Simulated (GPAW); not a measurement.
## CaCl2 (Fm-3m): the Cl K absorption edge

Aim: the near-edge shape at the Cl K edge of CaCl2 (Fm-3m), and what the core hole does to it.

Calculated with GPAW 26.7.0; X-ray absorption from dipole matrix elements to empty bands, plane-wave PAW LDA.

### Step 1. The starting structure

Symmetry: Fm-3m, No. 225, cubic system. The conventional cell has a = 6.710 Å, b = 6.710 Å, c = 6.710 Å, α = 90.00°, β = 90.00°, γ = 90.00°. Ca has 8 Cl at 2.91 Å nearest. Nearest to Cl lie 4 Ca at 2.91 Å. Farther neighbours and most contacts between anions are not listed.

### Step 2. Ground state of the crystal

The ground state comes first: it tells whether the system has a gap, which decides how the excited electron is treated.

The input, scf.py:

```python
import numpy as np
from ase import Atoms
from ase.parallel import parprint, paropen
from gpaw import GPAW, PW, FermiDirac, Mixer, MixerDif, setup_paths
from gpaw.test import gen
setup_paths.insert(0, '.')
gen('Cl', name='nch1s', xcname='LDA', corehole=(1, 0, 0), write_xml=True)
from gpaw.mpi import world
world.barrier()

atoms = Atoms('CaCl2',
    cell=[[0, 3.35497126, 3.35497126],
     [3.35497126, 0, 3.35497126],
     [3.35497126, 3.35497126, 0]],
    scaled_positions=[[0, 0, 0],
     [0.75, 0.75, 0.75],
     [0.25, 0.25, 0.25]],
    pbc=True)
atoms.calc = calc = GPAW(legacy_gpaw=True, mode=PW(430, force_complex_dtype=True), xc='LDA', setups={1: 'nch1s'},
    kpts={'size': (7, 7, 7), 'gamma': True}, occupations=FermiDirac(0.05),
    charge=0, mixer=Mixer(0.1, 5, 50), maxiter=150,
    convergence={'density': 0.0001, 'eigenstates': 1e-6}, txt='scf.txt')
energy = atoms.get_potential_energy() + calc.get_reference_energy()
ef = calc.get_fermi_level()
out = dict(energy=energy, fermi=ef, forces=atoms.get_forces().tolist())
parprint(f'all-electron energy {energy:.4f} eV, Fermi level {ef:.4f} eV')
ev = np.array([[calc.get_eigenvalues(k, s) for k in range(len(calc.get_ibz_k_points()))] for s in range(calc.get_number_of_spins())])
out['homo'], out['lumo'], out['counts'] = ev[ev < ef].max(), ev[ev > ef].min(), sorted(set((ev < ef).sum((0, 2)).tolist()))
out['filled'] = (ev[:, 0] < ef).sum(1).tolist()
import json
with paropen('out.json', 'w') as f:
    json.dump(out, f)
```

Command:

```bash
$ OMP_NUM_THREADS=1 mpirun -n 4 gpaw python scf.py
```

Numbers of over 12 decimals in the logs are rounded to 6 here.

The log of the run:

```text
Input parameters:
  convergence: {density: 0.0001,
                eigenstates: 1e-06}
  kpts: {gamma: True,
         size: (7, 7, 7)}
  maxiter: 150
  mixer: {backend: pulay,
          beta: 0.1,
          method: separate,
          nmaxold: 5,
          weight: 50}
  mode: {ecut: 430.0,
         force_complex_dtype: True,
         name: pw}
  occupations: {fixmagmom: False,
                name: fermi-dirac,
                width: 0.05}
  setups: {1: nch1s}

Initialize ...

[... PAW data sets ...]

Reference energy: -43504.672125  # eV

Spin-paired calculation

[... convergence settings ...]
Symmetries present (total): 24
  [... symmetry matrices ...]

343 k-points: 7 x 7 x 7 Monkhorst-Pack grid
20 k-points in the irreducible part of the Brillouin zone
       k-points in crystal coordinates                weights
   0:     0.00000000    0.00000000    0.00000000          1/343
   1:     0.14285714    0.14285714    0.00000000          6/343
   2:     0.14285714    0.14285714    0.14285714          8/343
   3:     0.28571429    0.14285714    0.14285714         12/343
   4:     0.28571429    0.28571429    0.00000000          6/343
   5:     0.28571429    0.28571429    0.14285714         24/343
   6:     0.28571429    0.28571429    0.28571429          8/343
   7:     0.42857143   -0.28571429   -0.28571429         12/343
   8:     0.42857143    0.28571429   -0.42857143         48/343
   9:     0.42857143    0.28571429   -0.28571429         24/343
          ...
  19:     0.42857143    0.42857143    0.42857143          8/343

Wave functions: Plane wave expansion
  Cutoff energy: 430.000 eV
  Number of coefficients (min, max): 1471, 1541
  Pulay-stress correction: 0.000000 eV/Ang^3 (de/decut=0.000000)
  Using FFTW library
  Wavefunction extrapolation:
    Improved wavefunction reuse through dual PAW basis

Occupation numbers: Fermi-Dirac:
  width: 0.0500  # eV

Eigensolver
   Davidson(niter=2)

Densities:
  Coarse grid: 24*24*24 grid
  Fine grid: 48*48*48 grid
  Total Charge: 0.000000

Density mixing:
  Method: separate
  Backend: pulay
  Linear mixing parameter: 0.1
  old densities: 5
  Width of damping distribution: 1.1
  Damping of long wavelength oscillations: 50

[... Hamiltonian set-up ...]
Number of atoms: 3
Number of atomic orbitals: 13
Number of bands in calculation: 13
Number of valence electrons: 24
Bands to converge: occupied

... initialized

Initializing position-dependent things.

Density initialized from atomic densities
Creating initial wave functions:
  13 bands from LCAO basis set

                       Cl

            Cl

       Ca

Atomic positions and initial magnetic moments

Positions:
   0 Ca     0.000000    0.000000    0.000000    ( 0.0000,  0.0000,  0.0000)
   1 Cl     5.032457    5.032457    5.032457    ( 0.0000,  0.0000,  0.0000)
   2 Cl     1.677486    1.677486    1.677486    ( 0.0000,  0.0000,  0.0000)

Unit cell:
           periodic     x           y           z      points  spacing
  1. axis:    yes    0.000000    3.354971    3.354971    24     0.1614
  2. axis:    yes    3.354971    0.000000    3.354971    24     0.1614
  3. axis:    yes    3.354971    3.354971    0.000000    24     0.1614

  Lengths:   4.744646   4.744646   4.744646
  Angles:   60.000000  60.000000  60.000000

Effective grid spacing dv^(1/3) = 0.1761

iter:   1   -14.009948
iter:   2   -14.042332   -1.02  -1.25
iter:   3   -13.998361   -1.48  -1.36
iter:   4   -14.024340   -1.62  -1.54
iter:   5   -14.000424   -2.82  -1.85
iter:   6   -13.998400   -3.47  -2.41
iter:   7   -13.999665c  -3.99  -2.93
iter:   8   -13.998391c  -3.75  -2.58
iter:   9   -13.998407c  -4.98  -3.76
iter:  10   -13.998482c  -4.74  -3.68
iter:  11   -13.998485c  -5.59  -3.29
iter:  12   -13.998459c  -6.58c -3.26
iter:  13   -13.998499c  -6.03c -3.33
iter:  14   -13.998402c  -4.99  -3.22
iter:  15   -13.998401c  -5.46  -3.87
iter:  16   -13.998401c  -6.62c -4.45c

Converged after 16 iterations.

Dipole moment: (-0.000000, -0.000000, -0.000000) |e|*Ang

Energy contributions relative to reference atoms: (reference = -43504.672125)

Kinetic:         +8.714365
Potential:       -7.983335
External:        +0.000000
XC:             -14.177433
Entropy (-ST):   +0.000000
Local:           -0.551998
SIC:             +0.000000
--------------------------
Free energy:    -13.998401
Extrapolated:   -13.998401

Showing only first 2 kpts
 Kpt  Band  Eigenvalues  Occupancy
  0    10      1.24915    2.00000
  0    11      1.24915    2.00000
  0    12      6.60460    0.00000

  1    10      1.26772    2.00000
  1    11      1.26772    2.00000
  1    12      6.94864    0.00000

Fermi level: 3.75354

Gap: 4.647 eV
Transition (v -> c):
  (s=0, k=15, n=11, [0.43, 0.43, -0.14]) -> (s=0, k=16, n=12, [0.43, 0.43, 0.00])
Direct/indirect transitions are different
Direct gap: 4.774 eV
Transition at: (s=0, k=16, n=11, [0.43, 0.43, 0.00])

Forces in eV/Ang:
  0 Ca   -0.00000    0.00000   -0.00000
  1 Cl    0.00000    0.00000    0.00000
  2 Cl   -0.00000    0.00000    0.00000
Scalar-relativistic atomic LDA calculation for Cl (Chlorine, Z=17)
Core hole in 1s state (1s occupation: 2.0)
450 radial gridpoints.
|------------------------------------------------|
|------------------------------------------------|
[... the atom generator's iteration count ...]

Energy contributions:
-------------------------
Kinetic:     +461.711596
XC:           -26.712365
Potential:   -895.068763
-------------------------
Total:       -460.069532

state      eigenvalue         ekin         rmax
-----------------------------------------------
1s^2.0 :  -100.742161   137.761138        0.060
2s^2.0 :    -9.249220    21.499282        0.363
2p^6.0 :    -7.042117    20.643037        0.301
3s^2.0 :    -0.760282     3.449200        1.278
3p^5.0 :    -0.319739     2.486826        1.424
-----------------------------------------------
(units: Bohr and Hartree)

Generating PAW setup
Kinetic energy of the core from tauc = 443.785911
Cutoffs:
rc(s)=1.500
rc(p)=1.500
rc(d)=1.500
rc(vbar)=1.350
rc(comp)=1.500
rc(nct)=1.500

Kinetic energy of the core states: 442.379064
Charge: 0.0
Core electrons: 10.0
Valence electrons: 7.0
Pseudo-core charge: 0.174518
Shape function alpha=4.444
Pseudo-electron charge 7.502891
state    eigenvalue         norm
--------------------------------
3s(2) :    -0.760282     1.143215
*s    :     0.239718
3p(5) :    -0.319739     1.008389
*p    :     0.680261
*d    :     0.000000
--------------------------------

Diagonalizing with gridspacing h=0.050

state   all-electron     PAW
-------------------------------
3s:      -0.760282    -0.760987
3p:      -0.319739    -0.320416
*d:                    0.046341
*f:                    0.076040
-------------------------------
all-electron energy -43518.6705 eV, Fermi level 3.7535 eV
```

Run time: 5.3 s. Hardware: 4 MPI ranks of Intel Xeon Platinum 8488C (Sapphire Rapids), shared host; peak memory 0.18 GiB; 20 s of CPU time.

The mesh shows a gap of 4.65 eV, so the hole is first treated in a charged cell, without the excited electron.

### Step 3. Spectrum without a core hole, Cl atom 2

Without a hole the spectrum is the empty density of states of the right symmetry on the absorber, weighted by matrix elements. It needs only the small cell and serves as the baseline. The data set with a hole of occupation 0 only carries the core orbital.

The absorber has 4 Ca at 2.91 Å (tetrahedral, site symmetry -43m).

The input, xas.py:

```python
import numpy as np
from ase import Atoms
from ase.parallel import parprint, paropen
from gpaw import GPAW, PW, FermiDirac, Mixer, MixerDif, setup_paths
from gpaw.test import gen
setup_paths.insert(0, '.')
gen('Cl', name='nch1s', xcname='LDA', corehole=(1, 0, 0), write_xml=True)
from gpaw.mpi import world
world.barrier()

atoms = Atoms('CaCl2',
    cell=[[0, 3.35497126, 3.35497126],
     [3.35497126, 0, 3.35497126],
     [3.35497126, 3.35497126, 0]],
    scaled_positions=[[0, 0, 0],
     [0.75, 0.75, 0.75],
     [0.25, 0.25, 0.25]],
    pbc=True)
atoms.calc = calc = GPAW(legacy_gpaw=True, mode=PW(430, force_complex_dtype=True), xc='LDA', setups={1: 'nch1s'},
    kpts={'size': (7, 7, 7), 'gamma': True}, occupations=FermiDirac(0.02),
    charge=0, mixer=Mixer(0.1, 5, 50), maxiter=150,
    convergence={'density': 0.0001, 'eigenstates': 1e-6}, txt='scf.txt')
energy = atoms.get_potential_energy() + calc.get_reference_energy()
ef = calc.get_fermi_level()
out = dict(energy=energy, fermi=ef, forces=atoms.get_forces().tolist())
parprint(f'all-electron energy {energy:.4f} eV, Fermi level {ef:.4f} eV')
ev = np.array([[calc.get_eigenvalues(k, s) for k in range(len(calc.get_ibz_k_points()))] for s in range(calc.get_number_of_spins())])
out['homo'], out['lumo'], out['counts'] = ev[ev < ef].max(), ev[ev > ef].min(), sorted(set((ev < ef).sum((0, 2)).tolist()))
out['filled'] = (ev[:, 0] < ef).sum(1).tolist()

from ase.units import Ha
from gpaw.xas import dipole_matrix_elements
nb = int(calc.get_number_of_electrons() / 2) + 48
top, nb = nb, nb + 8 + nb // 12
nscf = calc.fixed_density(kpts={'size': (6, 6, 6), 'gamma': True}, nbands=nb,
    convergence={'bands': top, 'eigenstates': 5e-3}, maxiter=60, txt='nscf.txt')
cell = atoms.cell.array
ops = [cell.T @ U.T @ np.linalg.inv(cell.T) for U in nscf.wfs.kd.symmetry.op_scc]
filled = [12]  # bands filled in the ground state, by spin
E = np.arange(-25, 34, 0.1)
fwhm = np.interp(E, [4, 25], [0.9, 3.5])
Y, X, zero, highest = 0, 0, 1e9, 1e9
for spin in range(nscf.get_number_of_spins()):
    wfs = nscf.wfs
    mine = wfs.bd.get_slice()  # this rank's bands
    A = dipole_matrix_elements(wfs.setups[1])
    eps = np.zeros((wfs.kd.nibzkpts, nb))
    d = np.zeros((3, A.shape[1], wfs.kd.nibzkpts, nb), complex)
    for kpt in wfs.kpt_u:
        if kpt.s == spin and 1 in kpt.P_ani:
            eps[kpt.k, mine] = kpt.eps_n * Ha
            d[:, :, kpt.k, mine] = (kpt.weight * wfs.nspins / 2) ** 0.5 * np.inner(A, kpt.P_ani[1])
    world.sum(eps)
    world.sum(d)
    T = np.einsum('amkn,bmkn->abkn', d, d.conj()).real
    T = sum(np.einsum('ai,ijkn,bj->abkn', R, T, R) for R in ops) / len(ops)
    empty = np.ones_like(eps, bool) & (np.arange(nb) >= filled[spin])
    zero, highest = min(zero, eps[empty].min()), min(highest, eps[:, top - 1].min())
    lines = [(eps, T, empty)] if spin == 0 else lines + [(eps, T, empty)]
for eps, T, empty in lines:
    f = np.einsum('aakn->akn', T).reshape(3, -1)
    x = eps.ravel() - zero
    w = np.interp(x, E, fwhm) / 2.35482
    g = np.exp(-0.5 * ((E[:, None] - x) / w) ** 2) / (w * (2 * np.pi) ** 0.5)
    Y = Y + (f * empty.ravel()) @ g.T
    X = X + (f * ~empty.ravel()) @ g.T
out.update(E=E.round(2).tolist(), xas=Y.tolist(), xes=X.tolist(), zero=zero, valid=highest - zero, nk=len(eps), nb=nb)
for i in range(0, len(E), 10):
    parprint(f'{E[i]:7.2f}', *(f'{v:10.3e}' for v in Y[:, i]))
import json
with paropen('out.json', 'w') as f:
    json.dump(out, f)
```

Command:

```bash
$ OMP_NUM_THREADS=1 mpirun -n 4 gpaw python xas.py
```

The log of the run:

```text
Input parameters:
  convergence: {density: 0.0001,
                eigenstates: 1e-06}
  kpts: {gamma: True,
         size: (7, 7, 7)}
  maxiter: 150
  mixer: {backend: pulay,
          beta: 0.1,
          method: separate,
          nmaxold: 5,
          weight: 50}
  mode: {ecut: 430.0,
         force_complex_dtype: True,
         name: pw}
  occupations: {fixmagmom: False,
                name: fermi-dirac,
[...]
*p    :     0.680261
*d    :     0.000000
--------------------------------

Diagonalizing with gridspacing h=0.050

state   all-electron     PAW
-------------------------------
3s:      -0.760282    -0.760987
3p:      -0.319739    -0.320416
*d:                    0.046341
*f:                    0.076040
-------------------------------
all-electron energy -43518.6705 eV, Fermi level 3.7535 eV
[...]
32.00  2.059e-06  2.059e-06  2.059e-06
  33.00  2.027e-06  2.027e-06  2.027e-06
[key lines of the parts left out:]
Converged after 16 iterations.
Dipole moment: (-0.000000, -0.000000, -0.000000) |e|*Ang
Free energy:    -13.998401
Fermi level: 3.75354
```

It took 8.8 s on 4 MPI ranks; peak memory 0.21 GiB.

The Cl K spectrum, Cl atom 2, no core hole (energy from the lowest empty level; intensity scaled to a mean of 1 over the first 20 eV):

| E (eV) | intensity |
| --- | --- |
| -2.0 | 0.00 |
| -1.5 | 0.00 |
| -1.0 | 0.00 |
| -0.5 | 0.01 |
| 0.0 | 0.10 |
| 0.5 | 0.35 |
| 1.0 | 0.48 |
| 1.5 | 0.77 |
| 2.0 | 1.55 |
| 2.5 | 1.45 |
| 3.0 | 1.18 |
| 3.5 | 1.98 |
| 4.0 | 1.64 |
| 4.5 | 0.76 |
| 5.0 | 0.80 |
| 5.5 | 1.16 |
| 6.0 | 1.17 |
| 6.5 | 1.05 |
| 7.0 | 1.14 |
| 7.5 | 1.34 |
| 8.0 | 1.45 |
| 8.5 | 1.32 |
| 9.0 | 1.02 |
| 9.5 | 0.83 |
| 10.0 | 0.82 |
| 10.5 | 0.90 |
| 11.0 | 0.93 |
| 11.5 | 0.89 |
| 12.0 | 0.82 |
| 12.5 | 0.74 |
| 13.0 | 0.69 |
| 13.5 | 0.66 |
| 14.0 | 0.64 |
| 14.5 | 0.65 |
| 15.0 | 0.68 |
| 15.5 | 0.75 |
| 16.0 | 0.83 |
| 16.5 | 0.91 |
| 17.0 | 0.99 |
| 17.5 | 1.07 |
| 18.0 | 1.15 |
| 18.5 | 1.22 |
| 19.0 | 1.25 |
| 19.5 | 1.24 |
| 20.0 | 1.19 |
| 20.5 | 1.13 |
| 21.0 | 1.07 |
| 21.5 | 1.04 |
| 22.0 | 1.02 |
| 22.5 | 1.01 |
| 23.0 | 0.98 |
| 23.5 | 0.95 |
| 24.0 | 0.92 |
| 24.5 | 0.88 |
| 25.0 | 0.85 |
| 25.5 | 0.83 |
| 26.0 | 0.81 |
| 26.5 | 0.79 |
| 27.0 | 0.79 |
| 27.5 | 0.79 |
| 28.0 | 0.79 |

Main maxima below 24 eV (height): 2.2 eV (1.66), 3.7 eV (2.07), 5.7 eV (1.22), 8.0 eV (1.45), 11.0 eV (0.93) and 19.1 eV (1.25). A K edge sees empty p states on the absorber.

The same matrix elements for filled bands give the Cl K emission of Cl atom 2 (ground-state approximation; energy from the lowest empty level, largest value 1):

| E (eV) | emission |
| --- | --- |
| -24.00 | 0.00 |
| -23.25 | 0.00 |
| -22.50 | 0.00 |
| -21.75 | 0.00 |
| -21.00 | 0.00 |
| -20.25 | 0.00 |
| -19.50 | 0.00 |
| -18.75 | 0.00 |
| -18.00 | 0.00 |
| -17.25 | 0.00 |
| -16.50 | 0.00 |
| -15.75 | 0.00 |
| -15.00 | 0.00 |
| -14.25 | 0.00 |
| -13.50 | 0.00 |
| -12.75 | 0.00 |
| -12.00 | 0.00 |
| -11.25 | 0.00 |
| -10.50 | 0.00 |
| -9.75 | 0.00 |
| -9.00 | 0.00 |
| -8.25 | 0.07 |
| -7.50 | 0.55 |
| -6.75 | 0.88 |
| -6.00 | 0.78 |
| -5.25 | 1.00 |
| -4.50 | 0.33 |
| -3.75 | 0.01 |
| -3.00 | 0.00 |
| -2.25 | 0.00 |
| -1.50 | 0.00 |
| -0.75 | 0.00 |
| 0.00 | 0.00 |
| 0.75 | 0.00 |
| 1.50 | 0.00 |
| 2.25 | 0.00 |
| 3.00 | 0.00 |

Emission maxima: -7.0 eV (0.89) and -5.2 eV (1.00).

### Step 4. Supercell without a hole, the energy reference

The photon energy needs a difference of total energies, so the cell and mesh of the coming hole run are first run without a hole.

Changes to scf.py since step 2:

```diff
@@ -10,12 +10,21 @@
 
-atoms = Atoms('CaCl2',
-    cell=[[0, 3.35497126, 3.35497126],
-     [3.35497126, 0, 3.35497126],
-     [3.35497126, 3.35497126, 0]],
+atoms = Atoms('Ca4Cl8',
+    cell=[[0, -6.70994252, 0],
+     [-6.70994252, 0, 0],
+     [0, 0, -6.70994252]],
     scaled_positions=[[0, 0, 0],
+     [0.5, 0, 0.5],
+     [0, 0.5, 0.5],
+     [0.5, 0.5, 0],
+     [0.25, 0.25, 0.25],
+     [0.75, 0.25, 0.75],
+     [0.25, 0.75, 0.75],
+     [0.75, 0.75, 0.25],
      [0.75, 0.75, 0.75],
-     [0.25, 0.25, 0.25]],
+     [0.25, 0.75, 0.25],
+     [0.75, 0.25, 0.25],
+     [0.25, 0.25, 0.75]],
     pbc=True)
-atoms.calc = calc = GPAW(legacy_gpaw=True, mode=PW(430, force_complex_dtype=True), xc='LDA', setups={1: 'nch1s'},
-    kpts={'size': (7, 7, 7), 'gamma': True}, occupations=FermiDirac(0.05),
+atoms.calc = calc = GPAW(legacy_gpaw=True, mode=PW(430, force_complex_dtype=True), xc='LDA', setups={4: 'nch1s'},
+    kpts={'size': (3, 3, 3), 'gamma': True}, occupations=FermiDirac(0.02),
     charge=0, mixer=Mixer(0.1, 5, 50), maxiter=150,
```

Command:

```bash
$ OMP_NUM_THREADS=1 mpirun -n 4 gpaw python scf.py
```

The log of the run:

```text
Input parameters:
  convergence: {density: 0.0001,
                eigenstates: 1e-06}
  kpts: {gamma: True,
         size: (3, 3, 3)}
  maxiter: 150
  mixer: {backend: pulay,
          beta: 0.1,
          method: separate,
          nmaxold: 5,
          weight: 50}
  mode: {ecut: 430.0,
         force_complex_dtype: True,
         name: pw}
  occupations: {fixmagmom: False,
                name: fermi-dirac,
[...]
3s(2) :    -0.760282     1.143215
*s    :     0.239718
3p(5) :    -0.319739     1.008389
*p    :     0.680261
*d    :     0.000000
--------------------------------

Diagonalizing with gridspacing h=0.050

state   all-electron     PAW
-------------------------------
3s:      -0.760282    -0.760987
3p:      -0.319739    -0.320416
*d:                    0.046341
*f:                    0.076040
-------------------------------
all-electron energy -174074.6774 eV, Fermi level 3.7726 eV
[key lines of the parts left out:]
Converged after 16 iterations.
Dipole moment: (-0.000000, -0.000000, -0.000000) |e|*Ang
Free energy:    -55.988899
Fermi level: 3.77265
```

Run time: 14 s. Hardware: 4 MPI ranks; peak memory 0.23 GiB.

Reference energy: -174074.677 eV with the cores included.

(Part 1 of 3 ends here.)

[Banner, clock and machine lines of the logs are left out without a mark of their own.]

[Logs are printed without paths, hosts, clocks, repeated set-up lines and the standing remarks that a program may print on its own settings, such as how far it seeks lower states.]

[Hosts, paths, dates, database ids (printed as entryN), source tags and the programs' standing remarks are cut or masked in the printed files.]

[Lists of maxima count a maximum above −3 eV only where it reaches 4 % of the highest in the window and stands out from its surroundings by 2 % of it (1.5 % where it reaches 55 %); shoulders and weaker maxima are passed over, and of the rest the first, up to two pre-edge ones and the few strongest are named.]
